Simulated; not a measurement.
## Charge state +1 of Sr_Al in Al2O3 (R-3c)

How does the lattice of Al2O3 (R-3c) respond to Sr_Al at charge +1, and which states lie at the filling edge? The model is a cell of 80 host atoms with 1 Al taken out and 1 Sr put in.

Method: plane-wave PAW DFT, PBEsol; relaxation and single points of a defect supercell at fixed charge in a uniform background.

### Step 1. The structure

The cell holds 80 atoms: 31 Al, 1 Sr and 48 O. Cell: a = 10.278 Å, b = 10.278 Å, c = 10.278 Å, α = 55.3°, β = 55.3°, γ = 55.3°. It derives from Al2O3 (space group R-3c). Nearest the centre at fractional (0.426, 0.426, 0.426): Sr2 at 0.00 Å, O49 at 1.86 Å, O20 at 1.86 Å, O26 at 1.86 Å, O47 at 1.97 Å, O25 at 1.97 Å, O18 at 1.97 Å, Al1 at 2.66 Å. The cell carries charge +1.

Screening for the image-charge correction: ε∞ = (3.29, 3.29, 3.26), ε0 = (9.66, 9.66, 11.75), from a response run on this crystal (DFPT, PBEsol) at that run's own cell.

The cell's shortest repeat is 9.5 Å.

The total moment is held at 2 μB.

### Step 2. Relaxing the atoms, PBEsol

Random displacements of about 0.05 Å break the site symmetry at the start, so that the relaxation can reach a distorted minimum if there is one. Forces are taken at one point at (¼, ¼, ¼). The cell holds 1 electron fewer than the neutral one, with a uniform background that keeps it neutral on the whole. The moment is locked at 2 μB to get this spin state; other moments, where tried, are runs of their own.

Input file qp1_M2.relax/input.yaml:

```yaml
crystal:
  lattice:
    - [4.77330533, 2.75586912, 8.67524507]
    - [-4.77330533, 2.75586912, 8.67524507]
    - [0.0, -5.51173823, 8.67524507]
  atoms:
    - { symbol: Al, position: [0.3239766, 0.3239766, 0.3239766] }
    - { symbol: Sr, position: [0.4260234, 0.4260234, 0.4260234] }
    - { symbol: Al, position: [0.0739766, 0.0739766, 0.0739766] }
    - { symbol: Al, position: [0.1760234, 0.1760234, 0.1760234] }
    - { symbol: O, position: [0.22208415, 0.02791585, 0.375] }
    - { symbol: O, position: [0.47208415, 0.125, 0.27791585] }
    - { symbol: O, position: [0.02791585, 0.375, 0.22208415] }
    - { symbol: O, position: [0.375, 0.22208415, 0.02791585] }
    - { symbol: O, position: [0.125, 0.27791585, 0.47208415] }
    - { symbol: O, position: [0.27791585, 0.47208415, 0.125] }
    - { symbol: Al, position: [0.3239766, 0.3239766, 0.8239766] }
    - { symbol: Al, position: [0.4260234, 0.4260234, 0.9260234] }
    - { symbol: Al, position: [0.0739766, 0.0739766, 0.5739766] }
    - { symbol: Al, position: [0.1760234, 0.1760234, 0.6760234] }
    - { symbol: O, position: [0.22208415, 0.02791585, 0.875] }
    - { symbol: O, position: [0.47208415, 0.125, 0.77791585] }
    - { symbol: O, position: [0.02791585, 0.375, 0.72208415] }
    - { symbol: O, position: [0.375, 0.22208415, 0.52791585] }
    - { symbol: O, position: [0.125, 0.27791585, 0.97208415] }
    - { symbol: O, position: [0.27791585, 0.47208415, 0.625] }
    - { symbol: Al, position: [0.3239766, 0.8239766, 0.3239766] }
    - { symbol: Al, position: [0.4260234, 0.9260234, 0.4260234] }
    - { symbol: Al, position: [0.0739766, 0.5739766, 0.0739766] }
    - { symbol: Al, position: [0.1760234, 0.6760234, 0.1760234] }
    - { symbol: O, position: [0.22208415, 0.52791585, 0.375] }
    - { symbol: O, position: [0.47208415, 0.625, 0.27791585] }
    - { symbol: O, position: [0.02791585, 0.875, 0.22208415] }
    - { symbol: O, position: [0.375, 0.72208415, 0.02791585] }
    - { symbol: O, position: [0.125, 0.77791585, 0.47208415] }
    - { symbol: O, position: [0.27791585, 0.97208415, 0.125] }
    - { symbol: Al, position: [0.3239766, 0.8239766, 0.8239766] }
    - { symbol: Al, position: [0.4260234, 0.9260234, 0.9260234] }
    - { symbol: Al, position: [0.0739766, 0.5739766, 0.5739766] }
    - { symbol: Al, position: [0.1760234, 0.6760234, 0.6760234] }
    - { symbol: O, position: [0.22208415, 0.52791585, 0.875] }
    - { symbol: O, position: [0.47208415, 0.625, 0.77791585] }
    - { symbol: O, position: [0.02791585, 0.875, 0.72208415] }
    - { symbol: O, position: [0.375, 0.72208415, 0.52791585] }
    - { symbol: O, position: [0.125, 0.77791585, 0.97208415] }
    - { symbol: O, position: [0.27791585, 0.97208415, 0.625] }
    - { symbol: Al, position: [0.8239766, 0.3239766, 0.3239766] }
    - { symbol: Al, position: [0.9260234, 0.4260234, 0.4260234] }
    - { symbol: Al, position: [0.5739766, 0.0739766, 0.0739766] }
    - { symbol: Al, position: [0.6760234, 0.1760234, 0.1760234] }
    - { symbol: O, position: [0.72208415, 0.02791585, 0.375] }
    - { symbol: O, position: [0.97208415, 0.125, 0.27791585] }
    - { symbol: O, position: [0.52791585, 0.375, 0.22208415] }
    - { symbol: O, position: [0.875, 0.22208415, 0.02791585] }
    - { symbol: O, position: [0.625, 0.27791585, 0.47208415] }
    - { symbol: O, position: [0.77791585, 0.47208415, 0.125] }
    - { symbol: Al, position: [0.8239766, 0.3239766, 0.8239766] }
    - { symbol: Al, position: [0.9260234, 0.4260234, 0.9260234] }
    - { symbol: Al, position: [0.5739766, 0.0739766, 0.5739766] }
    - { symbol: Al, position: [0.6760234, 0.1760234, 0.6760234] }
    - { symbol: O, position: [0.72208415, 0.02791585, 0.875] }
    - { symbol: O, position: [0.97208415, 0.125, 0.77791585] }
    - { symbol: O, position: [0.52791585, 0.375, 0.72208415] }
    - { symbol: O, position: [0.875, 0.22208415, 0.52791585] }
    - { symbol: O, position: [0.625, 0.27791585, 0.97208415] }
    - { symbol: O, position: [0.77791585, 0.47208415, 0.625] }
    - { symbol: Al, position: [0.8239766, 0.8239766, 0.3239766] }
    - { symbol: Al, position: [0.9260234, 0.9260234, 0.4260234] }
    - { symbol: Al, position: [0.5739766, 0.5739766, 0.0739766] }
    - { symbol: Al, position: [0.6760234, 0.6760234, 0.1760234] }
    - { symbol: O, position: [0.72208415, 0.52791585, 0.375] }
    - { symbol: O, position: [0.97208415, 0.625, 0.27791585] }
    - { symbol: O, position: [0.52791585, 0.875, 0.22208415] }
    - { symbol: O, position: [0.875, 0.72208415, 0.02791585] }
    - { symbol: O, position: [0.625, 0.77791585, 0.47208415] }
    - { symbol: O, position: [0.77791585, 0.97208415, 0.125] }
    - { symbol: Al, position: [0.8239766, 0.8239766, 0.8239766] }
    - { symbol: Al, position: [0.9260234, 0.9260234, 0.9260234] }
    - { symbol: Al, position: [0.5739766, 0.5739766, 0.5739766] }
    - { symbol: Al, position: [0.6760234, 0.6760234, 0.6760234] }
    - { symbol: O, position: [0.72208415, 0.52791585, 0.875] }
    - { symbol: O, position: [0.97208415, 0.625, 0.77791585] }
    - { symbol: O, position: [0.52791585, 0.875, 0.72208415] }
    - { symbol: O, position: [0.875, 0.72208415, 0.52791585] }
    - { symbol: O, position: [0.625, 0.77791585, 0.97208415] }
    - { symbol: O, position: [0.77791585, 0.97208415, 0.625] }
  host:
    repeats: [2, 2, 2]
    atoms:
      - { symbol: Al, position: [0.6479532, 0.6479532, 0.6479532] }
      - { symbol: Al, position: [0.8520468, 0.8520468, 0.8520468] }
      # ... 8 more atoms of the perfect host
total_charge: 1
basis:
  ecutwfc: 420
  xc_grid: 2
hamiltonian:
  xc: pbesol
  pseudopotentials: { kind: paw, paw: { folder: soft_1 }, xc_functional: pbe }
kpoints:
  mp_grid: { grid: [1, 1, 1], shift: [0.25, 0.25, 0.25] }
magnetization:
  spin_polarized: true
  initial_magnetization: 2
  spin_locking: { lock_magnetization: hard }
scf:
  occupations: { method: fixed }
  max_iter: 100
output:
  forces: true
  charged_corrections:
    epsilon: [3.29, 3.29, 3.26]
    static_epsilon: [9.66, 9.66, 11.75]
    defect_position: [0.426023, 0.426023, 0.426023]
relax:
  f_tol: 0.02
  max_steps: 80
  random_displacement: { amplitude: 0.05, seed: 2355 }
checkpoint:
  write: "../qp1_M2.relax.run"
  compress: false
  write_wavefunctions: true
  write_every: 100000
```

Command:

```sh
$ dft run input.yaml --threads 4 --pin off --max-ram 7536MiB --backend cpu --events-out ev --progress --plain --runs-dir out
```

Numbers of over 12 decimals in the logs are rounded to 6 here.

What it wrote:

```text
[... repeated set-up lines and file paths are left out, and long positions are rounded to six places ...]
Engine: dft, aarch64-unknown-linux-gnu
Pseudopotentials: kind: paw
Pseudopotential: Al, paw, valence charge 3, recommended cutoff 420 eV (normal), soft_1/Al.paw
Pseudopotential: Sr, paw, valence charge 10, recommended cutoff 420 eV (normal), soft_1/Sr.paw
Pseudopotential: O, paw, valence charge 6, recommended cutoff 420 eV (normal), soft_1/O.paw
Functional definition: PBEsol
  exchange = pbesol_x
  correlation = pbesol_c
Crystal: 80 atoms, lattice volume = 684.717 Å³
Basis set: ecut = 420 eV, 13355 PW (Γ), exchange–correlation on 144×144×144 points (8 copies of the dense FFT grid, shifted against one another)
Bands: 276, of which v1, the nominal top of the filled ones, is band 195 counted from 1 (194 counted from 0)
Symmetry: 1 space group operations
k-points: 1
Non-local potential: Al, projectors of the file, l = 0: 2, l = 1: 2, l = 2: 1
Non-local potential: Sr, projectors of the file, l = 0: 3, l = 1: 2, l = 2: 2
Non-local potential: O, projectors of the file, l = 0: 2, l = 1: 2, l = 2: 1
PAW form: soft (Blöchl's): semilocal exchange-correlation on the pseudo side does not see the compensation charge
PAW frozen core: Al, regenerated for the run's functional, and the local potential with it (the file was generated under x = pbe(κ = 0.804, μ = 0.219515), c = pbe(β = 0.066725))
PAW frozen core: Sr, regenerated for the run's functional, and the local potential with it (the file was generated under x = pbe(κ = 0.804, μ = 0.219515), c = pbe(β = 0.066725))
PAW frozen core: O, regenerated for the run's functional, and the local potential with it (the file was generated under x = pbe(κ = 0.804, μ = 0.219515), c = pbe(β = 0.066725))
PAW one-centre angular grid: Al, 110 points (default); XC on 64 Gauss nodes
PAW one-centre angular grid: Sr, 110 points (default); XC on 64 Gauss nodes
PAW one-centre angular grid: O, 110 points (default); XC on 64 Gauss nodes
Initial density: superposition of atomic densities (chi_scale 0.1, normalization cell, long waves kept (reshape's long-wave potential 0.27 eV rms))
Starting moments: Σ|m| = 2 μB on 80 of 80 sites
Initial wavefunctions: pseudopotential atomic-orbital guess
Functional: x = pbesol(κ = 0.804, μ = 0.123457), c = pbesol(β = 0.046)
SCF iter   1: F=—  HF=-46829.005633 eV  |F-HF|=—  |Δ(HF+E_count)|=         —  Δρ=6.33e-2 (↑6.33e-2 ↓6.21e-2)  dr2=1.37e2  dr2_m=2.64e-1  M=2.000 μB ∫|m|=2.016 μB  β_m=0.30  ethr=3.10e-3  ⟨swp⟩=7.0  Hψ=2106  notcnv=0  defer=154
preconditioner: auto → Resta (q_TF=auto, 2.484 Å⁻¹)  ε∞=3.3  [insulator: Δε(μ)=0.117 eV  Ē_g=18.237 eV  n_scr=174 (ndim 8)  ℏωp=28.0 eV  f_vac=0.000  ε∞_Penn≈3.3]
spin=Collinear: Resta preconditioning applied to the charge; magnetization (m = ρ↑ − ρ↓) channel mixes plain (no charge-response kernel on spin).
SCF iter   2: F=—  HF=-46800.096526 eV  |F-HF|=—  |Δ(HF+E_count)|=    2.89e1  Δρ=3.22e-2 (↑3.22e-2 ↓3.07e-2)  dr2=4.17e1  dr2_m=8.78e-2  M=2.000 μB ∫|m|=2.050 μB  β_m=0.45  ethr=3.10e-3  ⟨swp⟩=3.0  Hψ=974  notcnv=0  defer=158
SCF iter   3: F=—  HF=-46791.079234 eV  |F-HF|=—  |Δ(HF+E_count)|=    9.02e0  Δρ=2.38e-2 (↑1.32e-2 ↓2.38e-2)  dr2=5.42e0  dr2_m=6.21e-1  M=2.000 μB ∫|m|=2.276 μB  β_m=0.50  ethr=3.10e-3  ⟨swp⟩=3.0  Hψ=970  notcnv=0  defer=158
SCF iter   4: F=—  HF=-46790.355374 eV  |F-HF|=—  |Δ(HF+E_count)|=   7.24e-1  Δρ=1.27e-2 (↑8.91e-3 ↓1.27e-2)  dr2=1.47e0  dr2_m=2.46e-1  M=2.000 μB ∫|m|=2.158 μB  β_m=0.59  ethr=1.39e-3  ⟨swp⟩=2.5  Hψ=834  notcnv=0  defer=158
SCF iter   5: F=—  HF=-46790.256443 eV  |F-HF|=—  |Δ(HF+E_count)|=   9.89e-2  Δρ=8.64e-3 (↑5.16e-3 ↓8.64e-3)  dr2=8.09e-1  dr2_m=8.29e-2  M=2.000 μB ∫|m|=2.132 μB  β_m=0.59  ethr=3.77e-4  ⟨swp⟩=2.5  Hψ=915  notcnv=0  defer=158
SCF iter   6: F=—  HF=-46790.242652 eV  |F-HF|=—  |Δ(HF+E_count)|=   1.38e-2  Δρ=6.16e-3 (↑2.61e-3 ↓6.16e-3)  dr2=3.76e-1  dr2_m=4.09e-2  M=2.000 μB ∫|m|=2.110 μB  β_m=0.50  ethr=2.07e-4  ⟨swp⟩=2.5  Hψ=791  notcnv=0  defer=158
SCF iter   7: F=—  HF=-46790.218321 eV  |F-HF|=—  |Δ(HF+E_count)|=   2.43e-2  Δρ=4.28e-3 (↑1.54e-3 ↓4.28e-3)  dr2=1.75e-1  dr2_m=2.08e-2  M=2.000 μB ∫|m|=2.107 μB  β_m=0.37  ethr=9.64e-5  ⟨swp⟩=2.0  Hψ=791  notcnv=0  defer=158
SCF iter   8: F=—  HF=-46790.201492 eV  |F-HF|=—  |Δ(HF+E_count)|=   1.68e-2  Δρ=1.85e-3 (↑6.03e-4 ↓1.85e-3)  dr2=3.32e-2  dr2_m=4.58e-3  M=2.000 μB ∫|m|=2.107 μB  β_m=0.68  ethr=4.48e-5  ⟨swp⟩=2.0  Hψ=489  notcnv=0  defer=158
SCF iter   9: F=—  HF=-46790.199355 eV  |F-HF|=—  |Δ(HF+E_count)|=   2.14e-3  Δρ=6.32e-4 (↑2.42e-4 ↓6.32e-4)  dr2=4.14e-3  dr2_m=4.77e-4  M=2.000 μB ∫|m|=2.110 μB  β_m=0.63  ethr=8.50e-6  ⟨swp⟩=3.0  Hψ=745  notcnv=0  defer=158
SCF iter  10: F=—  HF=-46790.199476 eV  |F-HF|=—  |Δ(HF+E_count)|=   1.21e-4  Δρ=1.34e-4 (↑7.69e-5 ↓1.34e-4)  dr2=2.10e-4  dr2_m=2.18e-5  M=2.000 μB ∫|m|=2.111 μB  β_m=0.64  ethr=1.06e-6  ⟨swp⟩=2.5  Hψ=940  notcnv=0  defer=158
SCF iter  11: F=—  HF=-46790.199488 eV  |F-HF|=—  |Δ(HF+E_count)|=   1.21e-5  Δρ=5.31e-5 (↑3.61e-5 ↓5.31e-5)  dr2=4.00e-5  dr2_m=2.86e-6  M=2.000 μB ∫|m|=2.111 μB  β_m=0.67  ethr=5.37e-8  ⟨swp⟩=2.0  Hψ=788  notcnv=0  defer=158
SCF iter  12: F=—  HF=-46790.199492 eV  |F-HF|=—  |Δ(HF+E_count)|=   3.96e-6  Δρ=3.05e-5 (↑1.93e-5 ↓3.05e-5)  dr2=1.46e-5  dr2_m=5.40e-7  M=2.000 μB ∫|m|=2.111 μB  β_m=0.61  ethr=2.56e-9  ⟨swp⟩=4.5  Hψ=1680  notcnv=0
SCF iter  13: F=-46790.199491 eV  HF=-46790.199492 eV  |F-HF|=3.94e-7  |Δ(HF+E_count)|=   4.16e-7  Δρ=7.56e-6 (↑5.62e-6 ↓7.56e-6)  dr2=1.00e-6  dr2_m=3.87e-8  M=2.000 μB ∫|m|=2.111 μB  ethr=2.56e-9  ⟨swp⟩=4.0  Hψ=1485  notcnv=0
SCF 1 converged in 13 iterations: F = -46790.199491 eV  dr2 = 1.00e-6
  greatest PAW one-centre occupation: 0.993 electrons in one spin orbital (limit 2), on the Sr atom at site 1 (counted from 0), in its partial waves of l = 0
relax step   1: F+E_penalty+E_count = -46790.19949144 eV  Δ(F+E_penalty+E_count) = +0.000e0 eV  max|allowed force component| = 1.074e1 eV/Å  Δτ_max = 0.0000 Å  (13 SCF iters, dr2 threshold 1.00e-5 eV, accepted)
[... the SCF cycles and remarks between the steps are left out from here to the last step ...]
relax step   2: F+E_penalty+E_count = -46797.13655340 eV  Δ(F+E_penalty+E_count) = -6.937e0 eV  max|allowed force component| = 4.662e0 eV/Å  Δτ_max = 0.1964 Å  (10 SCF iters, dr2 threshold 1.00e-4 eV, accepted)
relax step   3: F+E_penalty+E_count = -46799.81832076 eV  Δ(F+E_penalty+E_count) = -2.682e0 eV  max|allowed force component| = 2.234e0 eV/Å  Δτ_max = 0.2000 Å  (9 SCF iters, dr2 threshold 1.00e-4 eV, accepted)
relax step   4: F+E_penalty+E_count = -46800.49808654 eV  Δ(F+E_penalty+E_count) = -6.798e-1 eV  max|allowed force component| = 1.066e0 eV/Å  Δτ_max = 0.2000 Å  (8 SCF iters, dr2 threshold 1.00e-4 eV, accepted)
relax step   5: F+E_penalty+E_count = -46800.54435193 eV  Δ(F+E_penalty+E_count) = -4.627e-2 eV  max|allowed force component| = 5.212e-1 eV/Å  Δτ_max = 0.0855 Å  (7 SCF iters, dr2 threshold 1.00e-4 eV, accepted)
relax step   6: F+E_penalty+E_count = -46800.58059316 eV  Δ(F+E_penalty+E_count) = -3.624e-2 eV  max|allowed force component| = 4.065e-1 eV/Å  Δτ_max = 0.0680 Å  (7 SCF iters, dr2 threshold 6.18e-5 eV, accepted)
relax step   7: F+E_penalty+E_count = -46800.62335784 eV  Δ(F+E_penalty+E_count) = -4.276e-2 eV  max|allowed force component| = 4.899e-2 eV/Å  Δτ_max = 0.0266 Å  (7 SCF iters, dr2 threshold 3.95e-5 eV, accepted)
relax step   8: F+E_penalty+E_count = -46800.62386218 eV  Δ(F+E_penalty+E_count) = -5.043e-4 eV  max|allowed force component| = 2.918e-2 eV/Å  Δτ_max = 0.0058 Å  (7 SCF iters, accepted)
SCF iter   1: F=—  HF=-46800.623697 eV  |F-HF|=—  |Δ(HF+E_count)|=         —  Δρ=1.03e-4 (↑8.31e-5 ↓1.03e-4)  dr2=3.39e-4  dr2_m=7.82e-6  M=2.000 μB ∫|m|=2.158 μB  β_m=0.30  ethr=4.43e-7  ⟨swp⟩=4.5  Hψ=1077  notcnv=0  defer=158
SCF iter   2: F=—  HF=-46800.623645 eV  |F-HF|=—  |Δ(HF+E_count)|=   5.22e-5  Δρ=6.11e-5 (↑5.55e-5 ↓6.11e-5)  dr2=1.14e-4  dr2_m=3.27e-6  M=2.000 μB ∫|m|=2.158 μB  β_m=0.43  ethr=8.70e-8  ⟨swp⟩=2.0  Hψ=711  notcnv=0  defer=156
SCF iter   3: F=—  HF=-46800.623626 eV  |F-HF|=—  |Δ(HF+E_count)|=   1.84e-5  Δρ=4.37e-5 (↑2.86e-5 ↓4.37e-5)  dr2=4.06e-5  dr2_m=1.71e-6  M=2.000 μB ∫|m|=2.158 μB  β_m=0.43  ethr=2.92e-8  ⟨swp⟩=3.0  Hψ=742  notcnv=0  defer=156
SCF iter   4: F=—  HF=-46800.624056 eV  |F-HF|=—  |Δ(HF+E_count)|=   4.29e-4  Δρ=1.41e-5 (↑1.03e-5 ↓1.41e-5)  dr2=2.17e-6  dr2_m=3.27e-7  M=2.000 μB ∫|m|=2.158 μB  β_m=0.50  ethr=1.04e-8  ⟨swp⟩=2.5  Hψ=739  notcnv=0  defer=153
SCF iter   5: F=—  HF=-46800.624055 eV  |F-HF|=—  |Δ(HF+E_count)|=   8.96e-8  Δρ=1.00e-5 (↑4.99e-6 ↓1.00e-5)  dr2=1.15e-6  dr2_m=1.42e-7  M=2.000 μB ∫|m|=2.158 μB  β_m=0.50  ethr=5.57e-10  ⟨swp⟩=2.0  Hψ=789  notcnv=0  defer=153
SCF iter   6: F=—  HF=-46800.624055 eV  |F-HF|=—  |Δ(HF+E_count)|=   9.19e-8  Δρ=3.42e-6 (↑2.11e-6 ↓3.42e-6)  dr2=1.64e-7  dr2_m=1.25e-8  M=2.000 μB ∫|m|=2.158 μB  β_m=0.47  ethr=2.94e-10  ⟨swp⟩=2.0  Hψ=789  notcnv=0  defer=153
SCF iter   7: F=-46800.624055 eV  HF=-46800.624055 eV  |F-HF|=1.75e-10  |Δ(HF+E_count)|=   1.19e-8  Δρ=7.91e-7 (↑7.91e-7 ↓7.59e-7)  dr2=9.90e-9  dr2_m=5.11e-10  M=2.000 μB ∫|m|=2.158 μB  ethr=2.56e-11  ⟨swp⟩=3.5  Hψ=1342  notcnv=0
SCF 9 converged in 7 iterations: F = -46800.624055 eV  dr2 = 9.90e-9
relax step   9: F+E_penalty+E_count = -46800.62405534 eV  Δ(F+E_penalty+E_count) = -1.932e-4 eV  max|allowed force component| = 4.630e-3 eV/Å  Δτ_max = 0.0037 Å  (7 SCF iters, accepted)
NSCF: frozen V_eff on 1 k-points
the band table was solved once a step of the walk had ended and its energy, with any forces and stress, was formed, with the checks that follow a solve (2916 applications of the Hamiltonian). They found nothing against the state; [...]
SCF converged after 7 iterations
Stability checked in part: among states of this total moment the steps that led to this state did not find it unstable. No probe was made; neither looks for a lower state of another moment (fixed_total_moment; see scf.lower_state_search)
Magnetization: 2.0000 μB (196.0000 up, 194.0000 down)
Absolute magnetization: 2.1577 μB (∫|ρ↑−ρ↓|, with the PAW one-centre terms)
Spin contamination: 0.0033 ħ² per cell (⟨S²⟩ above its minimum at these occupations)
Per-site moments (μB) at R_I (Å): [(-0.000610554, 0.779273), (0.059478, 0.891828), (-0.000119303, 0.766983), [... 77 left out ...]
Free energy (F): -46800.624055 eV
Harris-Foulkes:  -46800.624055 eV  (|F-HF|=1.75e-10)
Internal energy: -46800.624055 eV  (E = F + TS)
E sigma→0 (E₀):  -46800.624055 eV
Fermi energy:    7.847392 (↑ 7.847392, ↓ 7.840920) eV
--- Per-component energies (eV) ---
  E_band       = 460.983093
  E_kinetic    = 9305.841810
  E_local      = -16071.591060  (includes V_loc(G=0)·N_el)
  E_nonlocal   = 3057.057677
  E_hartree    = 5984.833279
  E_xc         = -4812.217135
  E_vxc        = -5534.909099  (∫ρ·V_xc dr)
  E_paw        = -24362.435167  (= ΣΔE_a)
  E_vpaw       = -2265.120864  (= ΣTr[D̂ρ^β])
  E_aug_tail   = 0.037887  (compensation charges beyond the density's cutoff)
  E_ewald      = -19904.572825
  E_core_change = 2.421479  (= ΣΔE_core)
  E_smearing   = -0.000000  (= −TS)
  E_closure    = -0.000000  (closes the sum)
  E_deformation_potential = 18.982840  (in the stress; not in F)
  Σ components = -46800.624055   (vs F -46800.624055, Δ=0.00e0)
--- Forces (eV/Å), atoms counted from 1 ---
  atom   1  Al     0.00100820     0.00011406    -0.00153374
  atom   2  Sr     0.00096108    -0.00126787    -0.00390585
  [... 15 atoms left out ...]
  atom  18  O     -0.00040638    -0.00008103    -0.00031909
  [... 1 atom left out ...]
  atom  20  O      0.00031832    -0.00306664    -0.00121967
  [... 4 atoms left out ...]
  atom  25  O      0.00118491    -0.00016526    -0.00211891
  atom  26  O     -0.00272748     0.00124074     0.00118101
  [... 20 atoms left out ...]
  atom  47  O      0.00145351    -0.00193417    -0.00149325
  [... 1 atom left out ...]
  atom  49  O      0.00187246     0.00157002     0.00061202
  [... 3 atoms left out ...]
  atom  53  Al     0.00155977     0.00319175    -0.00009960
  [... 9 atoms left out ...]
  atom  63  Al    -0.00184884     0.00046027    -0.00117501
  [... 17 atoms left out ...]
  max |Σ_I F_I| component: 1.15e-5 eV/Å
--- Charged-cell corrections in eV (Makov–Payne, q = +1.000 e, ε = [9.660, 9.660, 11.750]) ---
  F (periodic)     = -46800.624055  (uncorrected; the corrections below are reported, never added to it)
  E_corr1          = +0.228800  (monopole, q²α_M/2ε̄L, of the cell on which ε is isotropic)
  F Makov-Payne    = -46800.395256  (F + E_corr1; no measured alignment; for a localised charge, not one spread in a band: unchecked)
  no potential alignment in this run, which stands beside a crystal: run the host's input off dft write-host-input, and read the two finished runs by dft place-levels (neither reads a slab, a wire or a sheet, whose cell leaves a vacuum)
--- Band table (eV) ---
  k-point 0 ↑: bands = ["-23.0705", "-11.4114", "-10.9342", "-10.9188", [... 268 left out ...] "20.6711", "20.7752", "20.7951", "20.9046"]
  k-point 0 ↓: bands = ["-22.9970", "-11.3387", "-10.8241", "-10.6846", [... 268 left out ...] "20.6845", "20.8046", "20.8112", "20.9135"]
--- Relaxed structure (9 steps of the walk, 9 accepted, 0 SCFs on fresh bases) ---
  F+E_penalty+E_count = -46800.62405534 eV   max|allowed force component| = 4.630e-3 eV/Å
  atoms:
    - { symbol: Al, position: [0.327585, 0.327708, 0.327454] }
    - { symbol: Sr, position: [0.444454, 0.444554, 0.444303] }
    [... 15 atoms left out ...]
    - { symbol: O, position: [0.378159, 0.208778, 0.530385] }
    [... 1 atom left out ...]
    - { symbol: O, position: [0.228599, 0.475829, 0.673254] }
    [... 4 atoms left out ...]
    - { symbol: O, position: [0.208676, 0.530641, 0.378024] }
    - { symbol: O, position: [0.475725, 0.673493, 0.228453] }
    [... 20 atoms left out ...]
    - { symbol: O, position: [0.530527, 0.378284, 0.208522] }
    [... 1 atom left out ...]
    - { symbol: O, position: [0.673396, 0.228690, 0.475572] }
    [... 3 atoms left out ...]
    - { symbol: Al, position: [0.575151, 0.065270, 0.573844] }
    [... 9 atoms left out ...]
    - { symbol: Al, position: [0.573972, 0.575278, 0.065035] }
    [... 17 atoms left out ...]
```

It took 4.9 min on 4 threads of Arm Neoverse V1, shared host; peak memory 2.3 GiB.

[end of part 1 of 2]

[Logs are printed without paths, hosts, clocks, repeated set-up lines and the standing remarks that a program may print on its own settings, such as how far it seeks lower states.]

[Hosts, paths, dates, database ids (printed as entryN), source tags and the programs' standing remarks are cut or masked in the printed files.]

[A defect's name tells the site on which it was built; relaxed atoms can leave that site.]

[For some hosts the program warned that the k-mesh of the response run may be too coarse for force constants and the static dielectric constant; such warnings are not shown here.]
